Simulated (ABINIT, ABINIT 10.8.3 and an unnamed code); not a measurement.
**Do two plane-wave codes agree on SnS (Pnma)?**

Wanted: a cross-check of GW on SnS (Pnma) between programs and kinds of potentials.

Calculated with ABINIT 10.8.3 and the unnamed code; PBE and many-body steps on it, plane waves.

## 1. The structure

The structure is orthorhombic, space group Pnma (No. 62). Conventional cell: a = 11.200 Å, b = 3.987 Å, c = 4.334 Å, α = 90.00°, β = 90.00°, γ = 90.00°. Sn has 3 S at 2.63 to 2.67 Å nearest. Nearest to S lie 3 Sn at 2.63 to 2.67 Å. Farther neighbours and most contacts between anions are not listed.

Coordinates:

```cif
data_structure
_symmetry_space_group_name_H-M 'Pnma'
_symmetry_Int_Tables_number 62
_cell_length_a 11.2000
_cell_length_b 3.9870
_cell_length_c 4.3340
_cell_angle_alpha 90.000
_cell_angle_beta 90.000
_cell_angle_gamma 90.000
_cell_volume 193.53
loop_
_atom_site_label
_atom_site_type_symbol
_atom_site_symmetry_multiplicity
_atom_site_Wyckoff_symbol
_atom_site_fract_x
_atom_site_fract_y
_atom_site_fract_z
_atom_site_occupancy
Sn1 Sn 4 c 0.11940 0.25000 0.11980 1
S1 S 4 c 0.85080 0.25000 0.47930 1
```

The cell and positions come from the Crystallography Open Database and are kept as given unless a step says otherwise.

## 2. Empty states on the mesh, 1×4×4 mesh, 406 bands

This step: ABINIT 10.8.3; DFT, PBE, plane waves, norm-conserving pseudopotentials.

The sums over transitions need many empty states on a uniform mesh; this step solves for them.

Contents of run.abi:

```
acell 3*1.0 Angstrom
rprim 
  11.200000000000 0.000000000000 0.000000000000
  0.000000000000 3.987000000000 0.000000000000
  0.000000000000 0.000000000000 4.334000000000
ntypat 2
znucl 50 16
natom 8
typat 1 1 1 1 2 2 2 2
xred 
  0.119400000000 0.250000000000 0.119800000000
  0.380600000000 0.750000000000 0.619800000000
  0.619400000000 0.250000000000 0.380200000000
  0.880600000000 0.750000000000 0.880200000000
  0.850800000000 0.250000000000 0.479300000000
  0.649200000000 0.750000000000 0.979300000000
  0.350800000000 0.250000000000 0.020700000000
  0.149200000000 0.750000000000 0.520700000000
pp_dirpath "pseudos"
pseudos "Sn.upf, S.upf"
ecut 38
ngkpt 1 4 4
nshiftk 1
shiftk 0 0 0
kptopt 1
chksymbreak 0
iscf -2
irdden 1
istwfk *1
nband 406
nbdbuf 36
tolwfr 1e-09
nstep 60
prtvol 0
indata_prefix "in"
outdata_prefix "out"
tmpdata_prefix "tmp"
```

Run with:

```
$ OMP_NUM_THREADS=1 mpirun -n 8 abinit run.abi > log
```

Numbers of over 12 decimals in the logs are rounded to 6 here.

What it wrote:

```text
.Version 10.8.3 of ABINIT. v10.8.2 released Aug 2026.

 Symmetries : space group Pn m a (# 62); Bravais oP (primitive ortho.)
[... echo of the input left out ...]
== DATASET  1 ==================================================================
-   mpi_nproc: 8, omp_nthreads: 1 (-1 if OMP is not activated)
-    --> not optimal distribution: autoparal keyword recommended in input file <--

--- !DatasetInfo
iteration_state: {dtset: 1, }
dimensions: {natom: 8, nkpt: 9, mband: 406, nsppol: 1, nspinor: 1, nspden: 1, mpw: 14643, }
cutoff_energies: {ecut:  38.0, pawecutdg:  -1.0, }
[...]
2.93022    2.93380    2.93476    2.93821    2.94813    2.94821    2.96387    2.97222
   2.97245    2.97946    2.98070    2.99226    2.99344    2.99686    3.01177    3.02096
   3.02991    3.04236    3.04967    3.06841    3.07089    3.08221
 prteigrs : prtvol=0 or 1, do not print more k-points.

== END DATASET(S) ==============================================================
================================================================================

 -outvars: echo values of variables after computation  --------
            nband         406
             nkpt           9
          spgroup          62
 [... the other variables as echoed above ...]

 Calculation completed.
```

Run time: 12 min. Hardware: 8 MPI ranks of AMD EPYC 9R45, shared host; peak memory 1.7 GiB; 1.6 h of CPU time.

Numbers from this step:

- gap: 1.028 eV
- k of the valence top: 0, 0, 0.5
- k of the conduction bottom: 0, 0, 0
- least direct gap: 1.418 eV
- k points computed: 9
- lowest point of the top converged band, above the valence top: 70.2808 eV

On this mesh the gap is 1.028 eV.

The density comes from a self-consistent run that is not shown.

## 3. Screening, 1×4×4 mesh, 184 bands, screening to 114.3 eV

The RPA dielectric matrix is built and inverted for each q.

This step: RPA screening on PBE, plane waves, norm-conserving pseudopotentials.

Edit run.abi of step 2 so:

```diff
@@ -26,10 +26,11 @@
 chksymbreak 0
-iscf -2
-irdden 1
 istwfk *1
-nband 406
-nbdbuf 36
-tolwfr 1e-09
-nstep 60
-prtvol 0
+occopt 1
+irdwfk 1
+optdriver 3
+nband 184
+ecuteps 4.2
+inclvkb 2
+awtr 1
+symchi 1
 indata_prefix "in"
```

What it wrote:

```text
.Version 10.8.3 of ABINIT. v10.8.2 released Aug 2026.

 Symmetries : space group Pn m a (# 62); Bravais oP (primitive ortho.)
[... echo of the input left out ...]
== DATASET  1 ==================================================================
-   mpi_nproc: 8, omp_nthreads: 1 (-1 if OMP is not activated)

--- !DatasetInfo
iteration_state: {dtset: 1, }
dimensions: {natom: 8, nkpt: 9, mband: 184, nsppol: 1, nspinor: 1, nspden: 1, mpw: 14643, }
cutoff_energies: {ecut:  38.0, pawecutdg:  -1.0, }
electrons: {nelect:   1.12000000E+02, charge:   0.00000000E+00, occopt:   1.00000000E+00, tsmear:   1.00000000E-02, }

 SCREENING: Calculation of the susceptibility and dielectric matrices

 Based on a program developped by R.W. Godby, V. Olevano, G. Onida, and L. Reining.
 Incorporated in ABINIT by V. Olevano, G.-M. Rignanese, and M. Torrent.
.Using double precision arithmetic ; gwpc =  8

[... cell and pseudopotentials left out ...]
--------------------------------------------------------------------------------

 ==== K-mesh for the wavefunctions ====
 Number of points in the irreducible wedge :     9
[... list of points left out ...]
 Together with  8 symmetry operations and time-reversal symmetry
 yields    16 points in the full Brillouin Zone.

 ==== Q-mesh for the screening function ====
 Number of points in the irreducible wedge :     9
[... list of points left out ...]
 Together with  8 symmetry operations and time-reversal symmetry
 yields    16 points in the full Brillouin Zone.

 setmesh: FFT mesh size selected  =    90x   30x   36
          total number of points  =        97200

 vcoul_init : cutoff-mode = AUXILIARY_FUNCTION
 q-points for optical limit:   1
     1)      0.000010    0.000020    0.000030

- screening: taking advantage of time-reversal symmetry
- Maximum band index for partially occupied states nbvw = 56
- Remaining bands to be divided among processors   nbcw = 128
- Number of bands treated by each node ~16

 Number of electrons calculated from density =  112.0000; Expected =  112.0000
 average of density, n =  0.085757
 r_s =    1.4067
 omega_plasma =   28.2481 [eV]

 calculating chi0 at frequencies [eV] :
  1    0.000000E+00    0.000000E+00
  2    0.000000E+00    2.824813E+01

--------------------------------------------------------------------------------
  q-point number  1        q = ( 0.000000, 0.000000, 0.000000) [r.l.u.]
--------------------------------------------------------------------------------
[... chi0 elements left out ...]
 For q-point:  0.000010 0.000020 0.000030
  dielectric constant =  13.1335
  dielectric constant without local fields =  15.0220

  Average fulfillment of the sum rule on Im[epsilon] for q-point    1 :     43.01  [%]
[... wings left out ...]
  q-point number  2        q = ( 0.000000, 0.250000, 0.000000) [r.l.u.]
--------------------------------------------------------------------------------
[... chi0 elements left out ...]
  Average fulfillment of the sum rule on Im[epsilon] for q-point    2 :     45.46  [%]

 [... 7 further q-points ...]
```

Elapsed: 2.8 min, on 8 MPI ranks; peak memory 10 GiB; 22 min of CPU time.

Numbers from this step:

```
ε∞ with local fields, on this mesh, along the program's q direction : 13.13
the same without local fields                                       : 15.02
plasma frequency                                                    : 28.25 eV
plane waves in the screening matrix                                 : 531
```

Local fields lower ε∞ by 13 %. On a Γ-centred mesh this coarse the value itself is usually too large, while a short band sum pulls it down.

## 4. ABINIT, norm-conserving, Godby-Needs plasmon pole

The self-energy is evaluated for the states that the input lists, and the levels follow from it, in one-shot runs by the linearised quasiparticle equation.

This step: G0W0 on PBE, plane waves, norm-conserving pseudopotentials.

Edit run.abi of step 3 so:

```diff
@@ -29,8 +29,19 @@
 irdwfk 1
-optdriver 3
+optdriver 4
 nband 184
+gwcalctyp 0
+ecutsigx 38
+symsigma 1
+nkptgw 3
+kptgw 
+  0.0000000000 0.0000000000 0.5000000000
+  0.0000000000 0.0000000000 0.0000000000
+  0.0000000000 0.2500000000 0.0000000000
+bdgw 
+  55 58
+  55 58
+  55 58
 ecuteps 4.2
-inclvkb 2
-awtr 1
-symchi 1
+irdscr 1
+ppmodel 1
 indata_prefix "in"
```

What it wrote:

```text
.Version 10.8.3 of ABINIT. v10.8.2 released Aug 2026.

 Symmetries : space group Pn m a (# 62); Bravais oP (primitive ortho.)
[... echo of the input left out ...]
== DATASET  1 ==================================================================
-   mpi_nproc: 8, omp_nthreads: 1 (-1 if OMP is not activated)

--- !DatasetInfo
iteration_state: {dtset: 1, }
dimensions: {natom: 8, nkpt: 9, mband: 184, nsppol: 1, nspinor: 1, nspden: 1, mpw: 14643, }
cutoff_energies: {ecut:  38.0, pawecutdg:  -1.0, }
electrons: {nelect:   1.12000000E+02, charge:   0.00000000E+00, occopt:   1.00000000E+00, tsmear:   1.00000000E-02, }

 SIGMA: Calculation of the GW corrections

 Based on a program developped by R.W. Godby, V. Olevano, G. Onida, and L. Reining.
 Incorporated in ABINIT by V. Olevano, G.-M. Rignanese, and M. Torrent.
.Using double precision arithmetic ; gwpc =  8

[... cell and pseudopotentials left out ...]
--------------------------------------------------------------------------------

 ==== K-mesh for the wavefunctions ====
 Number of points in the irreducible wedge :     9
[... list of points left out ...]
 Together with  8 symmetry operations and time-reversal symmetry
 yields    16 points in the full Brillouin Zone.

 ==== Q-mesh for screening function ====
 Number of points in the irreducible wedge :     9
[... list of points left out ...]
 Together with  8 symmetry operations and time-reversal symmetry
 yields    16 points in the full Brillouin Zone.

 vcoul_init : cutoff-mode = AUXILIARY_FUNCTION
 q-points for optical limit:   1
     1)      0.000010    0.000020    0.000030
 setmesh: FFT mesh size selected  =   128x   50x   54
          total number of points  =       345600

 Number of electrons calculated from density =  112.0000; Expected =  112.0000
 average of density, n =  0.085757
 r_s =    1.4067
 omega_plasma =   28.2481 [eV]

 === KS Band Gaps ===
  >>>> For spin  1
   Minimum direct gap =   1.4178 [eV], located at k-point      :   0.0000  0.2500  0.0000
   Fundamental gap    =   1.0279 [eV], Top of valence bands at :   0.0000  0.0000  0.5000
                                       Bottom of conduction at :   0.0000  0.0000  0.0000
 SIGMA fundamental parameters:
 PLASMON POLE MODEL  1
 number of plane-waves for SigmaX                14641
 number of plane-waves for SigmaC and W            531
 number of plane-waves for wavefunctions         14641
 number of bands                                   184
 number of independent spin polarizations            1
 number of spinorial components                      1
 number of k-points in IBZ                           9
 number of q-points in IBZ                           9
 number of symmetry operations                       8
 number of k-points in BZ                           16
 number of q-points in BZ                           16
 number of frequencies for dSigma/dE                 9
 frequency step for dSigma/dE [eV]                0.25
 number of omega for Sigma on real axis              0
 max omega for Sigma on real axis  [eV]           0.00
 zcut for avoiding poles [eV]                     0.10

 EPSILON^-1 parameters (SCR file):
 dimension of the eps^-1 matrix on file            531
 dimension of the eps^-1 matrix used               531
 number of plane-waves for wavefunctions         14641
 number of bands                                   184
 number of q-points in IBZ                           9
 number of frequencies                               2
 number of real frequencies                          1
 number of imag frequencies                          1

 matrix elements of self-energy operator (all in [eV])

 Perturbative Calculation

--- !SelfEnergy_ee
iteration_state: {dtset: 1, }
kpoint     : [   0.000,    0.000,    0.500, ]
spin       : 1
KS_gap     :    1.593
QP_gap     :    1.859
Delta_QP_KS:    0.266
data: !SigmaeeData |
     Band     E0 <VxcDFT>   SigX SigC(E0)      Z dSigC/dE  Sig(E)    E-E0       E
       55   6.425 -13.141 -13.819   0.882   0.787  -0.271 -12.980   0.160   6.585
       56   6.425 -13.141 -13.819   0.882   0.787  -0.271 -12.980   0.160   6.585
       57   8.019 -11.387  -7.920  -2.934   0.799  -0.251 -10.961   0.426   8.445
       58   8.019 -11.387  -7.920  -2.934   0.799  -0.251 -10.961   0.426   8.445

--- !SelfEnergy_ee
iteration_state: {dtset: 1, }
kpoint     : [   0.000,    0.000,    0.000, ]
spin       : 1
KS_gap     :    1.473
QP_gap     :    1.942
Delta_QP_KS:    0.469
data: !SigmaeeData |
     Band     E0 <VxcDFT>   SigX SigC(E0)      Z dSigC/dE  Sig(E)    E-E0       E
       55   5.718 -12.859 -15.107   2.116   0.772  -0.296 -12.961  -0.102   5.615
       56   5.980 -13.082 -15.043   1.926   0.773  -0.294 -13.109  -0.028   5.953
[...]
--- !SelfEnergy_ee
iteration_state: {dtset: 1, }
kpoint     : [   0.000,    0.250,    0.000, ]
spin       : 1
KS_gap     :    1.418
QP_gap     :    1.680
Delta_QP_KS:    0.262
data: !SigmaeeData |
     Band     E0 <VxcDFT>   SigX SigC(E0)      Z dSigC/dE  Sig(E)    E-E0       E
[...]
56   6.269 -13.388 -14.585   1.306   0.781  -0.280 -13.303   0.085   6.354
       57   7.687 -10.739  -7.294  -3.010   0.798  -0.253 -10.392   0.347   8.034
       58   7.944 -10.945  -6.849  -3.493   0.799  -0.252 -10.463   0.482   8.426

== END DATASET(S) ==============================================================
================================================================================

 -outvars: echo values of variables after computation  --------
           etotal      0.0000000000E+00
            nband         184
             nkpt           9
          spgroup          62
 [... the other variables as echoed above ...]

 Calculation completed.
```

The job ended after 38 s (8 MPI ranks; peak memory 6 GiB; 5.1 min of CPU time).

Numbers from this step:

```yaml
g0w0_gap_on_the_points_computed: 1.310 eV
starting_gap_on_the_mesh: 1.028 eV
k_of_the_valence_top: 0, 0, 0.5
k_of_the_conduction_bottom: 0, 0, 0
z_at_the_valence_top: 0.787
z_at_the_conduction_bottom: 0.799
least_direct_g0w0_gap_on_the_computed_points: 1.680 eV
```

The gap on the mesh goes from 1.03 eV to 1.31 eV, a correction of +0.28 eV.

(Part 1 of 2 ends here.)

[Paths, hosts, dates, memory and timing lines, banners, echoed tables and standing remarks are left out of the program output.]

[Logs are printed without paths, hosts, clocks, repeated set-up lines and the standing remarks that a program may print on its own settings, such as how far it seeks lower states.]

[Runs of the session that timed out or met a known fault of the program may be left out.]

[Hosts, paths, dates, database ids (printed as entryN), source tags and the programs' standing remarks are cut or masked in the printed files.]

[G0W0 gaps are taken among the corrected bands and points alone; a level outside them can change the order at an edge.]

[Where the unnamed code stands beside ABINIT at settings called matched, ABINIT's density can come from a denser mesh and the files from another edition; pairs whose starting gaps differed by over 0.03 eV were left out, so agreement reads better than it is.]
